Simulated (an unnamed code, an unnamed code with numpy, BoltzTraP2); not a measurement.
# Band extrema and thermoelectric coefficients of CuCl, part 2 of 3

How do electrons and holes move in CuCl? Find the band edges, their curvature and the transport coefficients against doping.

unnamed code; DFT LDA, scalar-relativistic, plane waves, PAW.

So far, gap on the ground-state mesh (eV): step 2 (a first look on a coarse mesh) 0.401; step 3 (relaxing cell and atoms, k-mesh 12×12×12, smearing width 0.02 eV) 0.631; step 4 (relaxing cell and atoms, k-mesh 9×9×9, smearing width 0.02 eV) 0.631.

## 5. Tighter thresholds

The runs that follow take small differences, which need a base closer to rest than an ordinary relaxation gives.

Input file input.yaml:

```yaml
crystal:
  lattice:
    - [1.8422623635, 1.0636305084, 3.0030414299]
    - [-1.8422623635, 1.0636305084, 3.0030414299]
    - [0.0, -2.127261506, 3.0030412566]
  atoms:
    - { symbol: Cu, position: [0.9912879633, 0.9912879633, 0.9912879633] }
    - { symbol: Cl, position: [0.2417120367, 0.2417120367, 0.2417120367] }
kpoints:
  mp_grid: { grid: [9, 9, 9] }
hamiltonian:
  xc: lda
scf:
  occupations: { method: fixed }
output:
  forces: true
  stress: true
  eigenvalues: true
relax:
  adjacent_minimum: "off"
  f_tol: 0.001
  max_steps: 60
  cell: { stress_tol: 0.01 }
```

The run is started by

```bash
> dft run input.yaml --threads 2 --pin off --max-ram 5120MiB --backend cpu --events-out ev --progress --plain --runs-dir out
```

Numbers of over 12 decimals in the logs are rounded to 6 here.

The log of the run:

```text
[...]
Crystal: 2 atoms, lattice volume = 35.307 Å³
Basis set: ecut = 420 eV, 701 PW (Γ)
Bands: 17, of which v1, the nominal top of the filled ones, is band 13 counted from 1 (12 counted from 0)
Symmetry: 6 space group operations
[...]
k-points: 85 of 729 (time reversal used)
[...]
k-point 84: bands = [... 9 lower, 6.6639, 6.7978, 7.6488, 7.7977, 12.0058, 14.8293, 15.8994, 16.1116]
--- Relaxed structure (4 steps of the walk, 4 accepted, 1 SCFs on fresh bases) ---
[...]
cell:  # Å, volume = 35.3090 Å³
    - [1.841260, 1.063052, 3.006519]
    - [-1.841260, 1.063052, 3.006519]
    - [0, -2.126104, 3.006519]
  atoms:
    - { symbol: Cu, position: [0.991490, 0.991490, 0.991490] }
    - { symbol: Cl, position: [0.241510, 0.241510, 0.241510] }
[key lines of the parts left out:]
SCF converged after 6 iterations
Free energy (F): -7600.567901 eV
Fermi energy:    8.582765 eV
P = ⅓ Tr σ = 0.0003 GPa (0.003 kbar)
```

Run time: 14 s. Hardware: 2 threads of Arm Neoverse V2, shared host; peak memory 0.35 GiB.

The steps of the relaxation:

| step | energy less that of the first step (eV) | largest force component (eV/Å) | pressure (GPa) | volume (Å³) |
| --- | --- | --- | --- | --- |
| 1 | 0.0000 | 0.0009 | 0.01 | 35.31 |
| 2 | 0.0000 | 0.0017 | 0.00 | 35.31 |
| 3 | 0.0000 | 0.0030 | 0.00 | 35.31 |
| 4 | 0.0000 | 0.0000 | 0.00 | 35.31 |
| 5* | 0.0000 | 0.0001 | 0.00 | 35.31 |

Relaxation steps marked * repeat the geometry before them on a plane-wave basis chosen anew for their cell, so energy and pressure can jump there.

Forces are held to the 6 operations that the run works with; a distortion that breaks them can't arise in this run.

| cell as run | before | after | change |
| --- | --- | --- | --- |
| a (Å) | 3.680 | 3.682 | +0.1 % |
| b (Å) | 3.680 | 3.682 | +0.1 % |
| c (Å) | 3.680 | 3.682 | +0.1 % |
| α (°) | 60.08 | 60.00 | -0.1 % |
| β (°) | 60.08 | 60.00 | -0.1 % |
| γ (°) | 60.08 | 60.00 | -0.1 % |
| volume (Å³/atom) | 17.65 | 17.65 | +0.0 % |

The relaxed structure:

```
Cu Cl
1.0
     1.84126    1.06305    3.00652
    -1.84126    1.06305    3.00652
     0.00000   -2.12610    3.00652
Cu Cl
1 1
Direct
  0.99149 0.99149 0.99149
  0.24151 0.24151 0.24151
```

This step gave:

- pressure: 2.85e-4 GPa
- energy per atom: -3800.2840 eV
- gap on the ground-state mesh: 0.6318 eV
- direct gap on the ground-state mesh: 0.6318 eV

## 6. Bands over the whole zone

A mesh of 14×14×14 points at fixed density shows where the extrema lie and feeds the interpolation.

Input file input.yaml:

```yaml
crystal:
  lattice:
    - [1.8412599105, 1.0630517417, 3.0065194026]
    - [-1.8412599105, 1.0630517417, 3.0065194026]
    - [0.0, -2.1261039732, 3.0065192294]
  atoms:
    - { symbol: Cu, position: [0.9914899888, 0.9914899888, 0.9914899888] }
    - { symbol: Cl, position: [0.2415100112, 0.2415100112, 0.2415100112] }
kpoints:
  mp_grid: { grid: [9, 9, 9] }
  band_path:
    path:
      - [[0.0, 0.0, 0.0], [0.5, 0.49997278, -2.722e-05], [0.6249932, 0.62495917, 0.24996598]]
      - [[0.74997959, 0.37493876, 0.37495917], [0.0, 0.0, 0.0], [0.49998639, 0.49995917, 0.49997278], [0.74998639, 0.49994556, 0.24995917], [0.5, 0.49997278, -2.722e-05]]
    npoints: 8
hamiltonian:
  xc: lda
scf:
  occupations: { method: gaussian, width: 0.01 }
  n_extra_bands: 8
output:
  eigenvalues: true
  boltztrap: { nscf_kmesh: [14, 14, 14] }
checkpoint:
  read: start.run
  write: ck
  compress: false
  write_wavefunctions: false
  write_every: 100000
```

The log of the run:

```text
[...]
Crystal: 2 atoms, lattice volume = 35.309 Å³
Basis set: ecut = 420 eV, 701 PW (Γ)
Bands: 21, of which v1, the nominal top of the filled ones, is band 13 counted from 1 (12 counted from 0)
Symmetry: 6 space group operations
[...]
k-points: 85 of 729 (time reversal used)
[...]
SCF iter   3: F=-7600.567901 eV  HF=-7600.567901 eV  |F-HF|=9.09e-13  |Δ(HF+E_count)|=  2.46e-11  Δρ=2.03e-7  dr2=3.69e-12  ethr=1.00e-12  ⟨swp⟩=1.0  Hψ=4298  notcnv=0
SCF 1 converged in 3 iterations: F = -7600.567901 eV  dr2 = 3.69e-12
[...]
NSCF: frozen V_eff on 50 k-points
[...]
SCF converged after 3 iterations
Free energy (F): -7600.567901 eV
[...]
Internal energy: -7600.567901 eV  (E = F + TS)
E sigma→0 (E₀):  -7600.567901 eV
Fermi energy:    8.898751 eV
[...]
--- Band table (eV; the first three rows and the last of 85) ---
  k-point 0: bands = [... 9 lower, 6.6009, 8.5826, 8.5828, 8.5828, 9.2146, 15.1235, 15.1235, 15.1248, ... 4 higher]
  k-point 1: bands = [... 9 lower, 6.5910, 8.1628, 8.5033, 8.5034, 9.8384, 14.8691, 15.3117, 15.3127, ... 4 higher]
  k-point 2: bands = [... 9 lower, 6.5846, 7.5958, 8.2998, 8.2999, 10.7777, 14.6126, 15.6509, 15.6514, ... 4 higher]
  k-point 84: bands = [... 9 lower, 6.6639, 6.7978, 7.6488, 7.7977, 12.0058, 14.8293, 15.8994, 16.1116, ... 4 higher]
```

Elapsed: 9.8 s, on 2 threads; peak memory 0.34 GiB.

Electronic bands along the path, in eV, zero at the Fermi level of the run; v1 is the highest filled band, c1 the lowest empty one:

| point | v4 | v3 | v2 | v1 | c1 | c2 |
| --- | --- | --- | --- | --- | --- | --- |
| Γ | -2.30 | -0.32 | -0.32 | -0.32 | 0.32 | 6.22 |
| halfway | -2.18 | -1.15 | -1.13 | -1.13 | 2.70 | 4.56 |
| X | -2.15 | -2.06 | -1.80 | -1.80 | 2.90 | 4.19 |
| halfway | -2.20 | -2.12 | -1.72 | -1.71 | 3.21 | 4.46 |
| U | -2.21 | -2.10 | -1.70 | -1.50 | 3.76 | 5.10 |
| jump to K | -2.21 | -2.10 | -1.70 | -1.50 | 3.76 | 5.10 |
| halfway | -2.23 | -1.53 | -1.31 | -0.66 | 3.00 | 5.64 |
| Γ | -2.30 | -0.32 | -0.32 | -0.32 | 0.32 | 6.22 |
| halfway | -2.31 | -1.44 | -0.66 | -0.66 | 2.08 | 5.74 |
| L | -2.21 | -2.13 | -1.06 | -1.06 | 2.62 | 6.71 |
| halfway | -2.27 | -2.08 | -1.53 | -1.25 | 4.08 | 5.20 |
| W | -2.41 | -2.08 | -1.81 | -1.40 | 4.69 | 5.39 |
| halfway | -2.32 | -2.08 | -1.81 | -1.55 | 3.59 | 4.67 |
| X | -2.15 | -2.06 | -1.80 | -1.80 | 2.90 | 4.19 |

The electronic bands as a text plot (rows in eV, shown from -2.6 to 4.2 only):

```
    4.1 |            +     +                          +
    3.8 |                ++   ++
    3.5 |               +                            +       +
    3.2 |              +                            +         ++
    2.9 |       +++++++         +                               +
    2.6 |     ++                               +++++
    2.4 |                                    ++
    2.1 |    +                   ++         +
    1.8 |
    1.5 |                                  +
    1.2 |  ++                      ++
    0.9 |                                ++
    0.7 | +                          +  +
    0.4 |+                            ++
    0.1 |
   -0.2 |*                           ***
   -0.5 | ***                    *****  ****
   -0.8 |  ***                ***  **    ** ***
   -1.0 |    ***            **   **        *   *******
   -1.3 |       **         *    ***         *       *********
   -1.6 |         *    **********            **       **     ***
   -1.9 |          ****    *****               *        *********
   -2.2 |*******************  ***********************************
   -2.5 | ***************************                ************
         Γ           X  U|K            Γ         L        W     X
```

The path shows a direct gap of 0.63 eV (valence top at Γ, conduction bottom at Γ).

## 7. Effective masses

Central differences along 13 directions give the curvature at each extremum. Two step lengths are used, which the caption names.

input.yaml, the sections that differ from step 6:

```yaml
kpoints:
  mp_grid: { grid: [9, 9, 9] }
output:
  eigenvalues: true
  eigenstates:
    kpoints:
      - [0.0, 0.0, 0.0]
      - [0.002344365, -0.002344365, 0.0]
      - [0.00135352, 0.00135352, -0.00270704]
      - [0.003828019, 0.003828019, 0.003828019]
      - [0.002614799, -0.000700634, -0.001914166]
      - [0.000700634, -0.002614799, 0.001914166]
      - [0.004364535, 0.001049102, 0.002706818]
      - [-0.001049102, -0.004364535, -0.002706818]
      [... 98 more points cut here ...]
# crystal, hamiltonian, scf, checkpoint: as in step 6
```

The log of the run:

```text
[...]
Crystal: 2 atoms, lattice volume = 35.309 Å³
Basis set: ecut = 420 eV, 701 PW (Γ)
Bands: 21, of which v1, the nominal top of the filled ones, is band 13 counted from 1 (12 counted from 0)
Symmetry: 6 space group operations
[...]
k-points: 85 of 729 (time reversal used)
[...]
SCF iter   3: F=-7600.567901 eV  HF=-7600.567901 eV  |F-HF|=9.09e-13  |Δ(HF+E_count)|=  2.46e-11  Δρ=2.03e-7  dr2=3.69e-12  ethr=1.00e-12  ⟨swp⟩=1.0  Hψ=4298  notcnv=0
SCF 1 converged in 3 iterations: F = -7600.567901 eV  dr2 = 3.69e-12
[...]
SCF converged after 3 iterations
Free energy (F): -7600.567901 eV
[...]
Internal energy: -7600.567901 eV  (E = F + TS)
E sigma→0 (E₀):  -7600.567901 eV
Fermi energy:    8.898751 eV
[...]
--- Band table (eV; the first three rows and the last of 85) ---
  k-point 0: bands = [... 9 lower, 6.6009, 8.5826, 8.5828, 8.5828, 9.2146, 15.1235, 15.1235, 15.1248, ... 4 higher]
  k-point 1: bands = [... 9 lower, 6.5910, 8.1628, 8.5033, 8.5034, 9.8384, 14.8691, 15.3117, 15.3127, ... 4 higher]
  k-point 2: bands = [... 9 lower, 6.5846, 7.5958, 8.2998, 8.2999, 10.7777, 14.6126, 15.6509, 15.6514, ... 4 higher]
  k-point 84: bands = [... 9 lower, 6.6639, 6.7978, 7.6488, 7.7977, 12.0058, 14.8293, 15.8994, 16.1116, ... 4 higher]
```

Elapsed: 5.4 s, on 2 threads; peak memory 0.34 GiB; 11 s of CPU time.

This step gave:

| Item | Value |
| --- | --- |
| gap | 0.6318 eV |
| least direct gap at the extrema | 0.6318 eV |

Principal masses from central differences at 0.008 and 0.03 1/Å; none where several bands meet, where no mass tensor could be fitted or where the gap at the point is too small for a parabola. Band extrema:

| band | point | k1 | k2 | k3 | valleys in the zone | degeneracy | E - E_VBM (eV) | direct gap there (eV) | m1 (m_e) | m2 (m_e) | m3 (m_e) | DOS mass of one valley (m_e) | conductivity mass (m_e) | non-parabolicity (1/eV) |
| --- | --- | --- | --- | --- | --- | --- | --- | --- | --- | --- | --- | --- | --- | --- |
| conduction | Γ | 0 | 0 | 0 | 1 | 1 | 0.6318 | 0.6318 | 0.201 | 0.201 | 0.201 | 0.201 | 0.201 | - |
| valence | Γ | 0 | 0 | 0 | 1 | 3 | 0 | 0.6318 | - | - | - | - | - | - |

Cartesian directions of the cell; blank where a level close by bends the branch within the step. Directional masses, by row:

| band | point | branch from the edge | offset from the edge (eV) | m along 100 (m_e) | m along 010 (m_e) | m along 001 (m_e) | m along 110 (m_e) | m along 101 (m_e) | m along 011 (m_e) | m along 111 (m_e) |
| --- | --- | --- | --- | --- | --- | --- | --- | --- | --- | --- |
| conduction | Γ | 1 | 0 | 0.201 | 0.201 | 0.201 | 0.201 | 0.201 | 0.201 | 0.201 |
| valence | Γ | 1 | 0 | - | - | 2.48 | - | - | - | - |
| valence | Γ | 2 | 0 | - | - | 2.48 | - | - | - | - |
| valence | Γ | 3 | 2.00e-4 | 0.352 | 0.347 | 0.259 | 0.35 | 0.324 | 0.354 | 0.316 |

Band alignment, in eV, zero at the valence-band maximum:

|  | energy (eV) |
| --- | --- |
| conduction Γ | 0.63 |
| valence Γ | 0.00 |
| valence Γ | 0.00 |
| valence Γ | 0.00 |

The refined gap is 0.632 eV, within a few meV of the value on the ground-state mesh. The valence top is threefold here, which spin–orbit coupling would split.

## 8. Transport from the interpolated bands

Boltzmann transport with one relaxation time: doping only moves the chemical potential, and τ drops out of the Seebeck and Hall coefficients.

This step: DFT LDA, scalar-relativistic, plane waves, PAW (unnamed code with numpy post-processing).

Numbers from this step:

```
hole density-of-states mass at 300 K     : 3.47 m_e, all valleys
electron density-of-states mass at 300 K : 0.221 m_e, all valleys; rough where light
gap used                                 : 0.6318 eV
```

Rigid bands, constant relaxation time; rows that the mesh does not resolve are left out; y agrees with x. Transport, by row, the first 40 of 42 rows:

| T (K) | doping (cm^-3, + holes) | mu - E_VBM (eV) | S x (uV/K) | S z (uV/K) | sigma/tau x (1/(Ω m s)) | sigma/tau z (1/(Ω m s)) | kappa_e/tau x (W/(m K s)) | kappa_e/tau z (W/(m K s)) | S² sigma/tau x (W/(m K² s)) | S² sigma/tau z (W/(m K² s)) | R_H, B along z (cm³/C) | Lorenz number (1e-8 V²/K²) | conductivity mass (m_e) | minority/majority carriers | mean S with tau ~ 1/DOS (uV/K) |
| --- | --- | --- | --- | --- | --- | --- | --- | --- | --- | --- | --- | --- | --- | --- | --- |
| 300 | -1.00e21 | 1.616 | -14.1 | -14 | 5.54e19 | 5.52e19 | 4.04e14 | 4.03e14 | 1.09e10 | 1.08e10 | -0.00615 | 2.43 | 0.51 | 1.10e-28 | -3.9 |
| 300 | -3.00e20 | 1.17 | -19.3 | -19.5 | 2.18e19 | 2.19e19 | 1.56e14 | 1.57e14 | 8.17e9 | 8.37e9 | -0.0206 | 2.39 | 0.387 | 1.20e-20 | -6 |
| 300 | -1.00e20 | 0.9282 | -35.4 | -35.4 | 8.92e18 | 8.87e18 | 6.40e13 | 6.41e13 | 1.12e10 | 1.11e10 | -0.0624 | 2.4 | 0.317 | 4.10e-16 | -21.8 |
| 300 | 1.00e17 | 0.1911 | 864.6 | 864.3 | 2.01e15 | 2.03e15 | 1.14e10 | 1.14e10 | 1.50e9 | 1.52e9 | 64.2 | 1.88 | 1.4 | 1.00e-6 | 804.1 |
| 300 | 1.00e18 | 0.1316 | 666.2 | 665.9 | 2.01e16 | 2.03e16 | 1.14e11 | 1.14e11 | 8.93e9 | 9.00e9 | 6.42 | 1.88 | 1.4 | 1.00e-8 | 606.8 |
| 300 | 3.00e18 | 0.1031 | 571.7 | 571.4 | 6.04e16 | 6.09e16 | 3.41e11 | 3.42e11 | 1.97e10 | 1.99e10 | 2.14 | 1.88 | 1.4 | 1.10e-9 | 512.4 |
| 300 | 1.00e19 | 0.0716 | 468.3 | 468 | 2.01e17 | 2.03e17 | 1.14e12 | 1.14e12 | 4.41e10 | 4.45e10 | 0.64 | 1.88 | 1.4 | 1.00e-10 | 409.5 |
| 300 | 3.00e19 | 0.0421 | 374.7 | 374.4 | 6.04e17 | 6.10e17 | 3.41e12 | 3.42e12 | 8.48e10 | 8.54e10 | 0.212 | 1.88 | 1.4 | 1.10e-11 | 317.2 |
| 300 | 1.00e20 | 0.0076 | 274.5 | 274.1 | 2.02e18 | 2.03e18 | 1.14e13 | 1.15e13 | 1.52e11 | 1.53e11 | 0.0624 | 1.88 | 1.39 | 8.50e-13 | 221.3 |
| 300 | 3.00e20 | -0.0302 | 187.9 | 187.3 | 6.05e18 | 6.10e18 | 3.46e13 | 3.48e13 | 2.14e11 | 2.14e11 | 0.0199 | 1.9 | 1.39 | 6.60e-14 | 145.2 |
| 300 | 1.00e21 | -0.0914 | 103.2 | 102.8 | 2.00e19 | 2.00e19 | 1.23e14 | 1.24e14 | 2.12e11 | 2.12e11 | 0.00552 | 2.06 | 1.41 | 1.80e-15 | 74.1 |
| 600 | -1.00e21 | 1.612 | -23.3 | -23.3 | 5.51e19 | 5.50e19 | 7.99e14 | 7.99e14 | 2.99e10 | 2.98e10 | -0.00617 | 2.42 | 0.512 | 1.40e-14 | -5.6 |
| 600 | -3.00e20 | 1.164 | -41.2 | -41.2 | 2.15e19 | 2.16e19 | 3.07e14 | 3.07e14 | 3.66e10 | 3.67e10 | -0.0208 | 2.38 | 0.392 | 2.80e-10 | -16.1 |
| 600 | -1.00e20 | 0.918 | -71.7 | -72.1 | 8.73e18 | 8.71e18 | 1.19e14 | 1.18e14 | 4.49e10 | 4.52e10 | -0.0627 | 2.26 | 0.323 | 9.80e-8 | -31.6 |
| 600 | -3.00e19 | 0.7572 | -129.7 | -130.4 | 3.02e18 | 3.00e18 | 3.75e13 | 3.73e13 | 5.07e10 | 5.09e10 | -0.21 | 2.07 | 0.281 | 7.30e-6 | -70.7 |
| 600 | -1.00e19 | 0.6643 | -204.6 | -205.3 | 1.07e18 | 1.06e18 | 1.25e13 | 1.24e13 | 4.48e10 | 4.47e10 | -0.631 | 1.95 | 0.264 | 1.30e-4 | -146.7 |
| 600 | -3.00e18 | 0.588 | -299.5 | -300.3 | 3.30e17 | 3.27e17 | 3.87e12 | 3.84e12 | 2.96e10 | 2.95e10 | -2.1 | 1.95 | 0.257 | 0.0019 | -243 |
| 600 | -1.00e18 | 0.5279 | -386 | -386.8 | 1.13e17 | 1.12e17 | 1.74e12 | 1.73e12 | 1.69e10 | 1.67e10 | -6.16 | 2.56 | 0.254 | 0.018 | -334 |
| 600 | -1.00e17 | 0.4415 | -411.7 | -410.6 | 2.40e16 | 2.37e16 | 2.60e12 | 2.61e12 | 4.06e9 | 4.00e9 | -26.6 | 18.2 | - | 0.5 | -472.5 |
| 600 | 1.00e17 | 0.4052 | -202.8 | -198.5 | 1.48e16 | 1.47e16 | 3.95e12 | 3.95e12 | 6.10e8 | 5.80e8 | -33 | 44.5 | - | 0.5 | -527.4 |
| 600 | 1.00e18 | 0.3206 | 608.3 | 610 | 2.21e16 | 2.22e16 | 2.79e12 | 2.76e12 | 8.16e9 | 8.24e9 | 1.49 | 21 | 1.3 | 0.019 | -510.6 |
| 600 | 3.00e18 | 0.2646 | 641 | 640.8 | 5.95e16 | 5.98e16 | 1.57e12 | 1.57e12 | 2.44e10 | 2.46e10 | 1.71 | 4.39 | 1.42 | 0.0022 | -16.1 |
| 600 | 1.00e19 | 0.2022 | 554 | 553.5 | 1.96e17 | 1.97e17 | 2.35e12 | 2.35e12 | 6.01e10 | 6.03e10 | 0.567 | 2 | 1.44 | 2.00e-4 | 410.7 |
| 600 | 3.00e19 | 0.1447 | 461 | 460.6 | 5.86e17 | 5.89e17 | 6.28e12 | 6.30e12 | 1.25e11 | 1.25e11 | 0.19 | 1.78 | 1.44 | 2.10e-5 | 400.6 |
| 600 | 1.00e20 | 0.0802 | 358.4 | 357.9 | 1.95e18 | 1.96e18 | 2.07e13 | 2.08e13 | 2.51e11 | 2.51e11 | 0.0568 | 1.77 | 1.44 | 1.80e-6 | 308.8 |
| 600 | 3.00e20 | 0.0169 | 266.3 | 265.8 | 5.83e18 | 5.86e18 | 6.28e13 | 6.30e13 | 4.13e11 | 4.14e11 | 0.0187 | 1.8 | 1.45 | 1.80e-7 | 220 |
| 600 | 1.00e21 | -0.0674 | 171 | 170.6 | 1.91e19 | 1.91e19 | 2.17e14 | 2.17e14 | 5.58e11 | 5.57e11 | 0.00543 | 1.89 | 1.48 | 1.10e-8 | 129.7 |
| 900 | -3.00e20 | 1.153 | -61.6 | -61.6 | 2.12e19 | 2.13e19 | 4.43e14 | 4.42e14 | 8.06e10 | 8.07e10 | -0.0209 | 2.31 | 0.398 | 1.10e-6 | -25.2 |
| 900 | -1.00e20 | 0.9003 | -104.4 | -104.8 | 8.47e18 | 8.46e18 | 1.65e14 | 1.64e14 | 9.23e10 | 9.29e10 | -0.0632 | 2.16 | 0.333 | 8.80e-5 | -49.9 |
| 900 | -3.00e19 | 0.7258 | -175.5 | -176.2 | 2.86e18 | 2.85e18 | 5.33e13 | 5.31e13 | 8.81e10 | 8.83e10 | -0.211 | 2.07 | 0.297 | 0.0028 | -109.5 |
| 900 | -1.00e19 | 0.6154 | -248.9 | -249.6 | 1.04e18 | 1.03e18 | 2.55e13 | 2.54e13 | 6.42e10 | 6.41e10 | -0.607 | 2.74 | - | 0.034 | -190.4 |
| 900 | -3.00e18 | 0.5324 | -283 | -283.2 | 4.24e17 | 4.21e17 | 2.81e13 | 2.81e13 | 3.40e10 | 3.38e10 | -1.44 | 7.38 | - | 0.25 | -268 |
| 900 | -1.00e18 | 0.4967 | -254.7 | -254.3 | 2.94e17 | 2.92e17 | 3.59e13 | 3.60e13 | 1.91e10 | 1.89e10 | -1.94 | 13.6 | - | 0.62 | -303.5 |
| 900 | -1.00e17 | 0.4794 | -219.6 | -218.7 | 2.51e17 | 2.50e17 | 4.08e13 | 4.09e13 | 1.21e10 | 1.19e10 | -2.14 | 18.1 | - | 0.95 | -320.5 |
| 900 | 1.00e17 | 0.4756 | -209.3 | -208.3 | 2.43e17 | 2.42e17 | 4.20e13 | 4.20e13 | 1.06e10 | 1.05e10 | -2.17 | 19.2 | - | 0.95 | -324.3 |
| 900 | 1.00e18 | 0.4585 | -151.7 | -150.1 | 2.14e17 | 2.13e17 | 4.69e13 | 4.70e13 | 4.92e9 | 4.80e9 | -2.23 | 24.4 | - | 0.62 | -340.8 |
| 900 | 3.00e18 | 0.4246 | 19 | 21.5 | 1.84e17 | 1.83e17 | 5.41e13 | 5.41e13 | 66300000 | 84700000 | -1.85 | 32.8 | - | 0.26 | -370.7 |
| 900 | 1.00e19 | 0.3513 | 399.7 | 401.2 | 2.36e17 | 2.37e17 | 4.38e13 | 4.36e13 | 3.77e10 | 3.81e10 | -0.143 | 20.6 | - | 0.04 | -392.4 |
| 900 | 3.00e19 | 0.2684 | 483.1 | 483 | 5.75e17 | 5.76e17 | 2.55e13 | 2.54e13 | 1.34e11 | 1.34e11 | 0.144 | 4.91 | 1.48 | 0.0048 | -152.4 |
| 900 | 1.00e20 | 0.1736 | 406.5 | 406.2 | 1.86e18 | 1.87e18 | 3.41e13 | 3.42e13 | 3.07e11 | 3.08e11 | 0.0536 | 2.04 | 1.51 | 4.20e-4 | 239.7 |

Mean of the diagonal. Seebeck coefficient against p-type doping:

| p-type doping (cm^-3) | 300 K (μV/K) | 600 K (μV/K) | 900 K (μV/K) |
| --- | --- | --- | --- |
| 1.0e17 | 864 | -201 | -209 |
| 1.0e18 | 666 | 609 | -151 |
| 3.0e18 | 572 | 641 | 19.8 |
| 1.0e19 | 468 | 554 | 400 |
| 3.0e19 | 375 | 461 | 483 |
| 1.0e20 | 274 | 358 | 406 |
| 3.0e20 | 188 | 266 | 316 |
| 1.0e21 | 103 | 171 | 217 |

The density of states has structure finer than the step of the table below, so its rows give means over 0.1 eV, whole bins alone (the curve runs from -1.5 to 2.12 eV). Peaks (eV: height): -1.42: 5.54, -1.06: 5.57.

Density of states against energy, zero at the valence-band maximum; means over each step:

| energy (eV) | density of states (states/eV/cell) |
| --- | --- |
| -1.4 | 5.18 |
| -1.3 | 4.18 |
| -1.2 | 4.16 |
| -1.1 | 4.94 |
| -1.0 | 5.01 |
| -0.9 | 4.45 |
| -0.8 | 4.04 |
| -0.7 | 3.11 |
| -0.6 | 2.32 |
| -0.5 | 1.83 |
| -0.4 | 1.46 |
| -0.3 | 1.15 |
| -0.2 | 0.851 |
| -0.1 | 0.570 |
| 0.0 | 0.122 |
| 0.1 | 0 |
| 0.2 | 0 |
| 0.3 | 0 |
| 0.4 | 0 |
| 0.5 | 0 |
| 0.6 | 6.0e-4 |
| 0.7 | 0.00635 |
| 0.8 | 0.0130 |
| 0.9 | 0.0190 |
| 1.0 | 0.0252 |
| 1.1 | 0.0326 |
| 1.2 | 0.0399 |
| 1.3 | 0.0493 |
| 1.4 | 0.0554 |
| 1.5 | 0.0638 |
| 1.6 | 0.0731 |
| 1.7 | 0.0814 |
| 1.8 | 0.0901 |
| 1.9 | 0.104 |
| 2.0 | 0.114 |

The hot, lightly doped rows show conduction by both carriers. Its onset is set by the gap, which a semilocal level does not get right.

Settings: bands on 14×14×14 points, 1648 star functions (5 a point), sums on 77×77×77; no shift of the gap.

The thermal density-of-states mass of electrons, 0.22 mₑ, agrees with 0.20 mₑ from the curvature and the valley count.

(Continued in part 3 of 3.)

[Launcher and loader lines and one remark on files are left out of these logs.]

[Logs are printed without paths, hosts, clocks, repeated set-up lines and the standing remarks that a program may print on its own settings, such as how far it seeks lower states.]

[Hosts, paths, dates, database ids (printed as entryN), source tags and the programs' standing remarks are cut or masked in the printed files.]
